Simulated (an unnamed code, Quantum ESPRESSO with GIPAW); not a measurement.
# K2CaC2O6 (Butschliite): from the crystal structure to its NMR spectrum, part 2 of 2

The task is to compute the NMR parameters of K2CaC2O6 (Butschliite) site by site.

Quantum ESPRESSO with GIPAW; PBEsol.

So far. Step 3 (Magnetic response): An axis of order three or more runs through Ca, K and C, so two principal values coincide and the skew is ±1. In this run the largest span is that of O (site symmetry m), with principal values -71.0, 36.7 and 149.7 ppm.

## Step 4: Quadrupolar couplings

Level of this step: DFT, PBEsol, plane-wave PAW, default files, scalar-relativistic, field gradients (unnamed code).

43Ca, 17O and 39K have a quadrupole moment, which couples to the field gradient and broadens the lines. The gradient is a property of the ground-state density and needs no response; it is taken from a second code that counts the whole PAW charge. C_Q = eQV_zz/h, with Q = -0.0408 barn for 43Ca, -0.02558 barn for 17O, 0.0603 barn for 39K.

This step: DFT, PBEsol, plane-wave PAW, default files (PAW set soft_2), scalar-relativistic, field gradients (unnamed code), on the same atoms.

input.yaml reads:

```yaml
crystal:
  lattice:
    - [2.6911, 1.5537073094, 6.052]
    - [-2.6911, 1.5537073094, 6.052]
    - [0.0, -3.1074146188, 6.052]
  atoms:
    - { symbol: Ca, position: [0.0, 0.0, 0.0] }
    - { symbol: K, position: [0.790714679, 0.790714679, 0.790714679] }
    - { symbol: K, position: [0.209285321, 0.209285321, 0.209285321] }
    - { symbol: O, position: [0.2733621858, 0.2733621858, 0.6904183507] }
    - { symbol: O, position: [0.6904183507, 0.2733621858, 0.2733621858] }
    - { symbol: O, position: [0.2733621858, 0.6904183507, 0.2733621858] }
    - { symbol: O, position: [0.3095816493, 0.7266378142, 0.7266378142] }
    - { symbol: O, position: [0.7266378142, 0.7266378142, 0.3095816493] }
    - { symbol: O, position: [0.7266378142, 0.3095816493, 0.7266378142] }
    - { symbol: C, position: [0.4119015281, 0.4119015281, 0.4119015281] }
    - { symbol: C, position: [0.5880984719, 0.5880984719, 0.5880984719] }
kpoints:
  mp_grid: { grid: [4, 4, 4] }
scf:
  occupations: { method: fixed }
hamiltonian:
  xc: pbesol
  pseudopotentials: { kind: paw, frozen_core: stored }
output:
  forces: false
  stress: false
  efg: { quadrupole_moments_barn: { Ca: -0.0408, K: 0.0603, O: -0.02558 } }
```

Started as:

```bash
dft run input.yaml --threads 4 --pin off --max-ram 8192MiB --backend cpu --events-out ev --progress --plain --runs-dir out
```

Output:

```text
[... set-up, SCF cycles and energies left out ...]
--- PAW observables at the nuclei: V_zz in 10²¹ V/m², potentials from the cell's mean, atoms counted from 1 ---
  atom   1  Ca V_zz =    -0.069985   η = 0.0000   by run symmetry: allowed   C_q = +0.0690 MHz
  atom   2  K  V_zz =    +1.985873   η = 0.0000   by run symmetry: allowed   C_q = +2.8955 MHz
  atom   3  K  V_zz =    +1.985873   η = 0.0000   by run symmetry: allowed   C_q = +2.8955 MHz
  atom   4  O  V_zz =   +12.072103   η = 0.9831   by run symmetry: allowed   C_q = -7.4669 MHz
  atom   5  O  V_zz =   +12.072103   η = 0.9831   by run symmetry: allowed   C_q = -7.4669 MHz
  atom   6  O  V_zz =   +12.072103   η = 0.9831   by run symmetry: allowed   C_q = -7.4669 MHz
  atom   7  O  V_zz =   +12.072103   η = 0.9831   by run symmetry: allowed   C_q = -7.4669 MHz
  atom   8  O  V_zz =   +12.072103   η = 0.9831   by run symmetry: allowed   C_q = -7.4669 MHz
  atom   9  O  V_zz =   +12.072103   η = 0.9831   by run symmetry: allowed   C_q = -7.4669 MHz
  atom  10  C  V_zz =    +2.605323   η = 0.0000   by run symmetry: allowed
  atom  11  C  V_zz =    +2.605323   η = 0.0000   by run symmetry: allowed
[the lines on potentials at the nuclei are left out]
```

Wall time 1.5 s (4 threads of Arm Neoverse V2, shared host); peak memory 0.51 GiB.

Among nuclei of half-integer spin the second-order effect is largest for 39K on K (spin 3/2, C_Q 2.90 MHz): at 9.4 T it moves the centre of gravity of the MAS line by -599 ppm from δ_iso, and by a quarter of that at twice the field, by δ_Q = −(3/40)(C_Q/ν0)²(1 + η²/3)[I(I+1) − 3/4]/[I²(2I−1)²] × 10⁶ ppm with ν0 = 18.7 MHz.

## Step 5: NMR parameters by site

Spectra are read against a reference compound, and shifts rise as shieldings fall. A slope other than one corrects for the functional's tendency to overstate or understate differences of shielding.

To turn shieldings into shifts, lines fitted to measured solids are used. 13C: δ = (162.2 − σ), zero at TMS, fitted to 6 measured values, from C, KHCO3, Li2CO3, MgCO3, Na2CO3 and SiC, with a scatter of 0.77 ppm r.m.s., on σ without the shape term; 43Ca: δ = (1116 − σ) / 1.218, zero at aqueous Ca2+, fitted to 5 measured values, from CaCl2, CaCrO4, Ca(OH)2, CaSO4·2H2O and CaO, with a scatter of 6.0 ppm r.m.s., with σ taken with the shape term of a sphere (7.7 ppm here). Kinds of site that fitted badly were split off after the misses were seen, so the scatter is that of the points kept.

Covalently bonded atoms count as neighbours within 1.18 times the sum of their radii. Otherwise a cation's neighbours lie within 1.2 times its shortest bond (1.3 for large cations, each anion's radius taken off where they differ), and an anion's are the cations that count it.

```tsv
site	atom no.	atoms in cell	surroundings	bonds (Å)	δ_iso (ppm)	C_Q (MHz)	η_Q
Ca	1	1	CaO6	2.311	17	0.07	0.00
K	2	2	KO9	2.82 to 2.98	-	2.90	0.00
O	4	6	bound to CCaK3	1.30 to 2.98	-	-7.47	0.98
C	10	2	CO3	1.296	166.9	-	-
```

Simulated spectrum: 13C static powder, 9.4 T (100.7 MHz), lines broadened by 1.3 ppm; rigid lattice, with dipolar and J couplings left out.

```csv
δ (ppm),intensity
195.4,0.00
193.0,0.00
190.6,0.01
188.1,0.60
187.4,1.00
185.9,0.57
183.5,0.38
181.1,0.30
178.8,0.26
176.4,0.23
174.0,0.21
171.8,0.19
169.4,0.18
166.9,0.17
164.5,0.16
162.3,0.15
159.9,0.15
157.4,0.14
155.2,0.14
152.8,0.13
150.4,0.13
148.1,0.12
145.7,0.12
143.3,0.12
140.9,0.11
138.7,0.11
136.2,0.11
133.8,0.11
131.6,0.10
129.2,0.10
126.7,0.10
124.5,0.02
122.1,0.00
119.7,0.00
117.4,0.00
```

Most prominent maxima (ppm: height): 187.4: 1.00.

Simulated spectrum: 43Ca static powder, 11.7 T (33.6 MHz), central transition to second order, lines broadened by 3 ppm; rigid lattice, with dipolar and J couplings and satellite transitions left out.

δ (ppm), intensity and a bar:
```
     38.8       0.00 
     37.6       0.00 
     36.4       0.00 
     35.2       0.00 
     34.0       0.00 
     32.8       0.00 
     31.6       0.01 
     30.4       0.01 
     29.2       0.02 
     28.0       0.04 #
     26.9       0.11 ###
     25.6       0.22 #######
     24.4       0.30 #########
     23.2       0.34 ##########
     22.1       0.37 ###########
     20.8       0.40 ############
     19.6       0.43 #############
     18.5       0.47 ##############
     17.3       0.52 ################
     16.0       0.60 ##################
     14.9       0.73 ######################
     13.7       0.93 ############################
     12.9       1.00 ##############################
     12.5       0.97 #############################
     11.2       0.59 ##################
     10.1       0.22 ######
      8.9       0.06 ##
      7.7       0.03 #
      6.5       0.02 #
      5.3       0.01 
      4.1       0.01 
      2.9       0.01 
      1.7       0.01 
      0.5       0.00 
     -0.6       0.00
```

Most prominent maxima (ppm: height): 12.9: 1.00.

Simulated spectrum: 17O fast MAS, 11.7 T (67.6 MHz), central transition to second order, lines broadened by 3.0 ppm; the axis counts ppm from the isotropic position of O, as −Δσ; rigid lattice, with dipolar and J couplings and satellite transitions left out.

```tsv
offset (ppm)	intensity
20.6	0.00
12.8	0.00
4.9	0.00
-3.0	0.19
-10.3	0.20
-18.1	0.21
-26.0	0.22
-33.3	0.24
-41.2	0.25
-49.1	0.26
-56.3	0.29
-64.2	0.31
-72.1	0.35
-80.0	0.39
-87.3	0.46
-95.1	0.58
-103.0	0.98
-104.2	1.00
-110.3	0.68
-118.2	0.53
-126.1	0.24
-133.3	0.21
-141.2	0.20
-149.1	0.17
-157.0	0.17
-164.3	0.16
-172.1	0.15
-180.0	0.14
-187.3	0.13
-195.2	0.13
-203.1	0.13
-210.3	0.10
-218.2	0.00
-226.1	0.00
-233.4	0.00
```

Most prominent maxima (ppm: height): -104.2: 1.00.

## Step 6: Other settings and structures

Each row names what was changed: the structure as given shows what the relaxation did; another functional shows how far the paramagnetic term hangs on the exchange-correlation form; another cutoff tests the basis.

Changes of σ_iso (ppm) against the run above (PBEsol, cutoffs 55 and 330 Ry, mesh 4×4×4).

```tsv
run	f-sum miss	Ca	K	O	C
structure as given	0.0058	+3.0	+0.5	+8.5	+3.1
LDA	0.0058	-19.1	-13.2	-10.2	-5.3
cutoffs 45 and 330 Ry (coarse on purpose)	0.0084	-9.4	-2.8	-0.4	+0.2
```

The largest move is -19.1 ppm, on Ca, from LDA.

## Step 7: What came out

```
13C shift                        : 166.9 ppm
43Ca shift                       : 17 ppm
43Ca size of C_Q                 : 0.07 MHz
17O shielding without shape term : 38.5 ppm
17O size of C_Q                  : 7.47 MHz
39K shielding without shape term : 1179.1 ppm
39K size of C_Q                  : 2.90 MHz
```

In words: 13C has one site (CO3), with isotropic shift 166.9 ppm. 43Ca has one site (CaO6), with isotropic shift 17 ppm and C_Q 0.07 MHz. A finer mesh and a higher cutoff were not carried through on these files. The largest change with the functional is 19.1 ppm in absolute shielding; part of that drops out once each functional has its own reference line. Semilocal functionals place the empty 3d states of Ca too low, which is known to deshield neighbouring O too much. In PBE checks against another PAW code, field gradients made this way came out (cores as stored) 4 to 9 % larger on O (three silicas and corundum) and 6 % smaller on Al (corundum alone). This build of gipaw.x prints that it is not audited and that its numbers are no references by themselves. It also reports spline_ps as false although the input sets it; why was not traced. The field gradients use PAW files made for PBE. The sphere term behind these shifts is unreliable in hexagonal and trigonal cells, by up to a few ppm.

[Banner, clock, file and message-heading lines were taken out of the pw.x and gipaw.x logs.]

[Logs are printed without paths, hosts, clocks, repeated set-up lines and the standing remarks that a program may print on its own settings, such as how far it seeks lower states.]

[Hosts, paths, dates, database ids (printed as entryN), source tags and the programs' standing remarks are cut or masked in the printed files.]

[Where no reference line passes its bar on scatter, no shift is given, so a measured shift of this compound may stand uncompared.]

[This study's Quantum ESPRESSO runs used a patched development version (8.0dev).]
